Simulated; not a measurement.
**Charge state 0 of Mg_Sr in SrBr2 (Pnma)**

One charge state (0) of a substitutional impurity in SrBr2 (Pnma), run in a cell of 48 host atoms with 1 Sr taken out and 1 Mg put in.

Method: plane-wave PAW DFT, PBEsol; relaxation and single points of a defect supercell.

## (1) Starting point

The cell holds 48 atoms: 15 Sr, 1 Mg and 32 Br. Cell: a = 14.399 Å, b = 14.399 Å, c = 14.399 Å, α = 77.5°, β = 142.0°, γ = 115.3°. It derives from SrBr2 (space group Pnma). Nearest the centre at fractional (0.693, 0.652, 0.709): Mg16 at 0.00 Å, Br36 at 3.04 Å, Br34 at 3.04 Å, Br40 at 3.05 Å, Br20 at 3.12 Å, Br21 at 3.12 Å, Br23 at 3.12 Å, Br44 at 3.13 Å.

The host's dielectric constants go in as inputs: (3.26, 3.26, 3.29) for the electrons alone, (6.43, 6.55, 6.35) with the ions, computed on the host (DFPT, PBEsol).

The cell's shortest repeat is 9.4 Å.

## (2) Relaxing the atoms, PBEsol

Random displacements of about 0.05 Å break the site symmetry at the start, so that the relaxation can reach a distorted minimum if there is one. Forces are taken at the zone centre alone.

q0.relax/input.yaml reads:

```yaml
crystal:
  lattice:
    - [-11.22793381, 4.68531592, 7.70129126]
    - [11.22793381, -4.68531592, 7.70129126]
    - [11.22793381, 4.68531592, -7.70129126]
  atoms:
    - { symbol: Sr, position: [0.19314352, 0.48405612, 0.5409126] }
    - { symbol: Sr, position: [0.19314352, 0.98405612, 0.0409126] }
    - { symbol: Sr, position: [0.69314352, 0.48405612, 0.0409126] }
    - { symbol: Sr, position: [0.69314352, 0.98405612, 0.5409126] }
    - { symbol: Sr, position: [0.30685648, 0.01594388, 0.4590874] }
    - { symbol: Sr, position: [0.30685648, 0.51594388, 0.9590874] }
    - { symbol: Sr, position: [0.80685648, 0.01594388, 0.9590874] }
    - { symbol: Sr, position: [0.80685648, 0.51594388, 0.4590874] }
    - { symbol: Sr, position: [0.30685648, 0.34776908, 0.2909126] }
    - { symbol: Sr, position: [0.30685648, 0.84776908, 0.7909126] }
    - { symbol: Sr, position: [0.80685648, 0.34776908, 0.7909126] }
    - { symbol: Sr, position: [0.80685648, 0.84776908, 0.2909126] }
    - { symbol: Sr, position: [0.19314352, 0.15223092, 0.7090874] }
    - { symbol: Sr, position: [0.19314352, 0.65223092, 0.2090874] }
    - { symbol: Sr, position: [0.69314352, 0.15223092, 0.2090874] }
    - { symbol: Sr, position: [0.69314352, 0.65223092, 0.7090874] }
    - { symbol: Br, position: [0.18381486, 0.00404352, 0.57022867] }
    - { symbol: Br, position: [0.18381486, 0.50404352, 0.07022867] }
    - { symbol: Br, position: [0.68381486, 0.00404352, 0.07022867] }
    - { symbol: Br, position: [0.68381486, 0.50404352, 0.57022867] }
    - { symbol: Br, position: [0.31618514, 0.49595648, 0.42977133] }
    - { symbol: Br, position: [0.31618514, 0.99595648, 0.92977133] }
    - { symbol: Br, position: [0.81618514, 0.49595648, 0.92977133] }
    - { symbol: Br, position: [0.81618514, 0.99595648, 0.42977133] }
    - { symbol: Br, position: [0.43496166, 0.37241773, 0.18745608] }
    - { symbol: Br, position: [0.43496166, 0.87241773, 0.68745608] }
    - { symbol: Br, position: [0.93496166, 0.37241773, 0.68745608] }
    - { symbol: Br, position: [0.93496166, 0.87241773, 0.18745608] }
    - { symbol: Br, position: [0.18381486, 0.11358619, 0.17977133] }
    - { symbol: Br, position: [0.18381486, 0.61358619, 0.67977133] }
    - { symbol: Br, position: [0.68381486, 0.11358619, 0.67977133] }
    - { symbol: Br, position: [0.68381486, 0.61358619, 0.17977133] }
    - { symbol: Br, position: [0.06503834, 0.25249442, 0.43745608] }
    - { symbol: Br, position: [0.06503834, 0.75249442, 0.93745608] }
    - { symbol: Br, position: [0.56503834, 0.25249442, 0.93745608] }
    - { symbol: Br, position: [0.56503834, 0.75249442, 0.43745608] }
    - { symbol: Br, position: [0.06503834, 0.12758227, 0.81254392] }
    - { symbol: Br, position: [0.06503834, 0.62758227, 0.31254392] }
    - { symbol: Br, position: [0.56503834, 0.12758227, 0.31254392] }
    - { symbol: Br, position: [0.56503834, 0.62758227, 0.81254392] }
    - { symbol: Br, position: [0.31618514, 0.38641381, 0.82022867] }
    - { symbol: Br, position: [0.31618514, 0.88641381, 0.32022867] }
    - { symbol: Br, position: [0.81618514, 0.38641381, 0.32022867] }
    - { symbol: Br, position: [0.81618514, 0.88641381, 0.82022867] }
    - { symbol: Br, position: [0.43496166, 0.24750558, 0.56254392] }
    - { symbol: Br, position: [0.43496166, 0.74750558, 0.06254392] }
    - { symbol: Br, position: [0.93496166, 0.24750558, 0.06254392] }
    - { symbol: Br, position: [0.93496166, 0.74750558, 0.56254392] }
  supercell: [1, 1, 1]
  defects: [{ substitution: { at: 15, symbol: Mg } }]
basis:
  ecutwfc: 420
  xc_grid: 2
hamiltonian:
  xc: pbesol
kpoints:
  mp_grid: { grid: [1, 1, 1] }
scf:
  occupations: { method: fixed }
  max_iter: 80
output:
  forces: true
  charged_corrections: { epsilon: [3.26, 3.26, 3.29], static_epsilon: [6.43, 6.55, 6.35] }
relax:
  f_tol: 0.02
  max_steps: 80
  random_displacement: { amplitude: 0.05, seed: 93 }
checkpoint:
  write: "../q0.relax.run"
  compress: false
  write_wavefunctions: true
  write_every: 100000
```

Launch:

```sh
dft run input.yaml --threads 4 --pin off --max-ram 6594MiB --backend cpu --events-out ev --progress --plain --runs-dir out
```

Numbers of over 12 decimals in the logs are rounded to 6 here.

Output:

```text
[... repeated set-up lines and file paths are left out, and long positions are rounded to six places ...]
Engine: dft, aarch64-unknown-linux-gnu
Pseudopotentials: kind: paw
Pseudopotential: Sr, paw, valence charge 10, recommended cutoff 420 eV (normal), Sr.paw
Pseudopotential: Mg, paw, valence charge 10, recommended cutoff 420 eV (normal), Mg.paw
Pseudopotential: Br, paw, valence charge 7, recommended cutoff 420 eV (normal), Br.paw
Functional definition: PBEsol
  exchange = pbesol_x
  correlation = pbesol_c
Crystal: 48 atoms, lattice volume = 1620.549 Å³
Basis set: ecut = 420 eV, 31671 PW (Γ), exchange–correlation on 200×200×200 points (8 copies of the dense FFT grid, shifted against one another)
Bands: 240, of which v1, the nominal top of the filled ones, is band 192 counted from 1 (191 counted from 0)
Symmetry: 1 space group operations
k-points: 1
Non-local potential: Sr, projectors of the file, l = 0: 3, l = 1: 2, l = 2: 2
Non-local potential: Mg, projectors of the file, l = 0: 3, l = 1: 2, l = 2: 1
Non-local potential: Br, projectors of the file, l = 0: 2, l = 1: 2, l = 2: 2
PAW form: soft (Blöchl's): semilocal exchange-correlation on the pseudo side does not see the compensation charge
PAW frozen core: Sr, regenerated for the run's functional, and the local potential with it (the file was generated under x = pbe(κ = 0.804, μ = 0.219515), c = pbe(β = 0.066725))
PAW frozen core: Mg, regenerated for the run's functional, and the local potential with it (the file was generated under x = pbe(κ = 0.804, μ = 0.219515), c = pbe(β = 0.066725))
PAW frozen core: Br, regenerated for the run's functional, and the local potential with it (the file was generated under x = pbe(κ = 0.804, μ = 0.219515), c = pbe(β = 0.066725))
PAW one-centre angular grid: Sr, 110 points (default); XC on 64 Gauss nodes
PAW one-centre angular grid: Mg, 110 points (default); XC on 64 Gauss nodes
PAW one-centre angular grid: Br, 110 points (default); XC on 64 Gauss nodes
Initial density: superposition of atomic densities (neutral atoms: chi_scale 0, normalization atom), corrected by the library's trained network
Initial wavefunctions: pseudopotential atomic-orbital guess
Functional: x = pbesol(κ = 0.804, μ = 0.123457), c = pbesol(β = 0.046)
SCF iter   1: F=—  HF=-141961.555666 eV  |F-HF|=—  |Δ(HF+E_count)|=         —  Δρ=1.78e-3  dr2=7.84e-2  ethr=1.77e-3  ⟨swp⟩=6.0  Hψ=1019  notcnv=0  defer=46
preconditioner: auto → Resta (q_TF=auto, 2.146 Å⁻¹)  ε∞=2.7  [insulator: Δε(μ)=3.146 eV  Ē_g=13.316 eV  n_scr=256 (ndim 8)  ℏωp=17.2 eV  f_vac=0.065  ε∞_Penn≈2.7]
SCF iter   2: F=—  HF=-141961.558296 eV  |F-HF|=—  |Δ(HF+E_count)|=   2.63e-3  Δρ=8.90e-4  dr2=1.46e-2  ethr=2.04e-5  ⟨swp⟩=6.0  Hψ=540  notcnv=0  defer=46
SCF iter   3: F=—  HF=-141961.560760 eV  |F-HF|=—  |Δ(HF+E_count)|=   2.46e-3  Δρ=2.19e-4  dr2=6.58e-4  ethr=3.81e-6  ⟨swp⟩=3.0  Hψ=392  notcnv=0  defer=46
SCF iter   4: F=—  HF=-141961.561416 eV  |F-HF|=—  |Δ(HF+E_count)|=   6.56e-4  Δρ=3.98e-5  dr2=4.31e-5  ethr=1.71e-7  ⟨swp⟩=2.0  Hψ=338  notcnv=0  defer=46
iter 5 did not close the SCF: its close was put off for the readings that it lacked (scf_convergence_deferred on its scf_iter line)
SCF iter   5: F=-141961.561509 eV  HF=-141961.561499 eV  |F-HF|=1.02e-5  |Δ(HF+E_count)|=   8.31e-5  Δρ=1.21e-5  dr2=4.14e-6  ethr=1.12e-8  ⟨swp⟩=2.0  Hψ=376  notcnv=0  defer=46
SCF iter   6: F=-141961.561511 eV  HF=-141961.561510 eV  |F-HF|=9.68e-7  |Δ(HF+E_count)|=   1.14e-5  Δρ=4.07e-6  dr2=7.16e-7  ethr=1.08e-9  ⟨swp⟩=3.0  Hψ=825  notcnv=0
SCF 1 converged in 6 iterations: F = -141961.561511 eV  dr2 = 7.16e-7
  greatest PAW one-centre occupation: 1.000 electrons in one spin orbital (limit 2), on the Mg atom at site 15 (counted from 0), in its partial waves of l = 0
relax step   1: F+E_penalty+E_count = -141961.56151136 eV  Δ(F+E_penalty+E_count) = +0.000e0 eV  max|allowed force component| = 6.542e-1 eV/Å  Δτ_max = 0.0000 Å  (6 SCF iters, dr2 threshold 1.00e-5 eV, accepted)
[... the SCF cycles and remarks between the steps are left out from here to the last step ...]
relax step   2: F+E_penalty+E_count = -141962.15100699 eV  Δ(F+E_penalty+E_count) = -5.895e-1 eV  max|allowed force component| = 2.967e-1 eV/Å  Δτ_max = 0.1913 Å  (5 SCF iters, dr2 threshold 2.68e-5 eV, accepted)
relax step   3: F+E_penalty+E_count = -141962.27546154 eV  Δ(F+E_penalty+E_count) = -1.245e-1 eV  max|allowed force component| = 2.246e-1 eV/Å  Δτ_max = 0.1947 Å  (5 SCF iters, dr2 threshold 5.50e-6 eV, accepted)
relax step   4: F+E_penalty+E_count = -141962.31627657 eV  Δ(F+E_penalty+E_count) = -4.082e-2 eV  max|allowed force component| = 1.346e-1 eV/Å  Δτ_max = 0.0827 Å  (4 SCF iters, dr2 threshold 1.04e-5 eV, accepted)
relax step   5: F+E_penalty+E_count = -141962.35681907 eV  Δ(F+E_penalty+E_count) = -4.054e-2 eV  max|allowed force component| = 8.527e-2 eV/Å  Δτ_max = 0.1998 Å  (6 SCF iters, dr2 threshold 6.50e-6 eV, accepted)
relax step   6: F+E_penalty+E_count = -141962.37180388 eV  Δ(F+E_penalty+E_count) = -1.498e-2 eV  max|allowed force component| = 7.223e-2 eV/Å  Δτ_max = 0.1408 Å  (5 SCF iters, dr2 threshold 2.61e-6 eV, accepted)
relax step   7: F+E_penalty+E_count = -141962.37757040 eV  Δ(F+E_penalty+E_count) = -5.767e-3 eV  max|allowed force component| = 4.735e-2 eV/Å  Δτ_max = 0.0404 Å  (5 SCF iters, dr2 threshold 2.09e-6 eV, accepted)
relax step   8: F+E_penalty+E_count = -141962.37765259 eV  Δ(F+E_penalty+E_count) = -8.220e-5 eV  max|allowed force component| = 3.690e-2 eV/Å  Δτ_max = 0.0235 Å  (5 SCF iters, dr2 threshold 9.63e-7 eV, accepted)
relax step   9: F+E_penalty+E_count = -141962.37881555 eV  Δ(F+E_penalty+E_count) = -1.163e-3 eV  max|allowed force component| = 1.341e-2 eV/Å  Δτ_max = 0.0079 Å  (5 SCF iters, dr2 threshold 5.85e-7 eV, accepted)
iter 1 solved again at ethr=1.82e-11 eV; its pass at ethr=3.10e-3 eV (dr2=7.00e-8 eV) is discarded
SCF iter   1: F=—  HF=-141962.378819 eV  |F-HF|=—  |Δ(HF+E_count)|=         —  Δρ=1.55e-6  dr2=7.00e-8  ethr=1.82e-11  ⟨swp⟩=1.0  Hψ=583  notcnv=0  defer=46
SCF iter   2: F=-141962.378816 eV  HF=-141962.378816 eV  |F-HF|=4.78e-8  |Δ(HF+E_count)|=   3.80e-6  Δρ=9.47e-7  dr2=2.86e-8  ethr=1.82e-11  ⟨swp⟩=4.0  Hψ=629  notcnv=0
SCF 10 converged in 2 iterations: F = -141962.378816 eV  dr2 = 2.86e-8
relax step  10: F+E_penalty+E_count = -141962.37881557 eV  Δ(F+E_penalty+E_count) = -1.467e-8 eV  max|allowed force component| = 1.340e-2 eV/Å  Δτ_max = 0.0000 Å  (2 SCF iters, accepted)
NSCF: frozen V_eff on 1 k-points
the band table was solved once a step of the walk had ended and its energy, with any forces and stress, was formed, with the checks that follow a solve (1317 applications of the Hamiltonian). They found nothing against the state; [...]
SCF converged after 2 iterations
Free energy (F): -141962.378816 eV
Harris-Foulkes:  -141962.378816 eV  (|F-HF|=4.78e-8)
Internal energy: -141962.378816 eV  (E = F + TS)
E sigma→0 (E₀):  -141962.378816 eV
Fermi energy:    2.799617 eV
--- Per-component energies (eV) ---
  E_band       = -2785.293119
  E_kinetic    = 8038.535115
  E_local      = -20870.340829  (includes V_loc(G=0)·N_el)
  E_nonlocal   = 5405.234713
  E_hartree    = 5737.293180
  E_xc         = -10992.628657
  E_vxc        = -5807.783942  (∫ρ·V_xc dr)
  E_paw        = -110439.298607  (= ΣΔE_a)
  E_vpaw       = -1025.524151  (= ΣTr[D̂ρ^β])
  E_aug_tail   = -0.000026  (compensation charges beyond the density's cutoff)
  E_ewald      = -18846.200429
  E_core_change = 5.026724  (= ΣΔE_core)
  E_smearing   = -0.000000  (= −TS)
  E_closure    = 0.000000  (closes the sum)
  Σ components = -141962.378816   (vs F -141962.378816, Δ=0.00e0)
--- Forces (eV/Å), atoms counted from 1 ---
  atom   1  Sr    -0.00284789    -0.00038608    -0.00349149
  atom   2  Sr     0.00361674     0.00450412     0.00221203
  atom   3  Sr    -0.00347294     0.00109301    -0.00367063
  [... 10 atoms left out ...]
  atom  14  Sr     0.00086745    -0.00000490    -0.00700209
  [... 1 atom left out ...]
  atom  16  Mg    -0.00190696     0.00056704    -0.01121000
  [... 3 atoms left out ...]
  atom  20  Br    -0.00041811     0.00066077     0.00483127
  atom  21  Br    -0.00261890    -0.00275175     0.00366193
  [... 1 atom left out ...]
  atom  23  Br    -0.00317788     0.00350273     0.00245948
  [... 10 atoms left out ...]
  atom  34  Br    -0.00080382     0.00061672     0.00550028
  [... 1 atom left out ...]
  atom  36  Br    -0.00129332    -0.00198809     0.00545551
  [... 3 atoms left out ...]
  atom  40  Br     0.00365880     0.00002844     0.00164742
  [... 3 atoms left out ...]
  atom  44  Br    -0.00324842    -0.00116086    -0.00222644
  [... 4 atoms left out ...]
  max |Σ_I F_I| component: 1.02e-4 eV/Å
--- Band table (eV) ---
  k-point 0: bands = ["-71.7172", "-38.6746", "-38.6484", "-38.6439", [... 232 left out ...] "9.3025", "9.3062", "9.4016", "9.4060"]
--- Relaxed structure (10 steps of the walk, 10 accepted, 0 SCFs on fresh bases) ---
  F+E_penalty+E_count = -141962.37881557 eV   max|allowed force component| = 1.340e-2 eV/Å
  atoms:
    - { symbol: Sr, position: [0.200476, 0.486780, 0.541391] }
    - { symbol: Sr, position: [0.183047, 0.982105, 0.035264] }
    - { symbol: Sr, position: [0.695595, 0.486819, 0.036491] }
    [... 10 atoms left out ...]
    - { symbol: Sr, position: [0.192578, 0.649263, 0.207015] }
    [... 1 atom left out ...]
    - { symbol: Mg, position: [0.678912, 0.626613, 0.698098] }
    [... 3 atoms left out ...]
    - { symbol: Br, position: [0.684603, 0.508591, 0.574270] }
    - { symbol: Br, position: [0.324415, 0.492669, 0.435077] }
    [... 1 atom left out ...]
    - { symbol: Br, position: [0.807834, 0.492729, 0.918438] }
    [... 10 atoms left out ...]
    - { symbol: Br, position: [0.009391, 0.741144, 0.910062] }
    [... 1 atom left out ...]
    - { symbol: Br, position: [0.581477, 0.741144, 0.482241] }
    [... 3 atoms left out ...]
    - { symbol: Br, position: [0.582951, 0.630858, 0.798082] }
    [... 3 atoms left out ...]
    - { symbol: Br, position: [0.821349, 0.899783, 0.828961] }
    [... 4 atoms left out ...]
```

It took 55 s on 4 threads of Arm Neoverse V2, shared host; peak memory 1.7 GiB.

Step by step:

```
step  energy less that of the first step (eV)  largest force component (eV/Å)
   1                                   0.0000                          0.6542
   2                                  -0.5895                          0.2967
   3                                  -0.7140                          0.2246
   4                                  -0.7548                          0.1346
   5                                  -0.7953                          0.0853
   6                                  -0.8103                          0.0722
   7                                  -0.8161                          0.0473
   8                                  -0.8161                          0.0369
   9                                  -0.8173                          0.0134
  10                                  -0.8173                          0.0134
```

The atoms that moved most (Å, from the sites as typed, ahead of the random displacement, the mean shift of all atoms taken out):

```
atom      dx      dy      dz  length
Br36   0.187   0.339  -0.310   0.496
Br34   0.186  -0.337  -0.310   0.494
Br40  -0.330  -0.001   0.270   0.427
Mg16  -0.255   0.000  -0.227   0.341
Br44   0.187   0.001   0.071   0.200
Br23  -0.073  -0.079  -0.007   0.108
Br21  -0.073   0.077  -0.007   0.107
Br41  -0.015   0.000   0.099   0.100
```

The largest force component ends at 0.0134 eV/Å, within the tolerance of 0.02 eV/Å. The energy fell by 0.82 eV, counted from the randomly displaced start.

Neighbours of Mg16 at the end:

```
atom  distance (Å)
Br40         2.689
Br36         2.690
Br34         2.691
Br20         2.781
Br23         2.892
Br21         2.894
Br44         3.665
 Sr9         4.629
Sr11         4.630
```

(Continued in part 2 of 2.)

[Logs are printed without paths, hosts, clocks, repeated set-up lines and the standing remarks that a program may print on its own settings, such as how far it seeks lower states.]

[Hosts, paths, dates, database ids (printed as entryN), source tags and the programs' standing remarks are cut or masked in the printed files.]

[A defect's name tells the site on which it was built; relaxed atoms can leave that site.]

[For some hosts the program warned that the k-mesh of the response run may be too coarse for force constants and the static dielectric constant; such warnings are not shown here.]
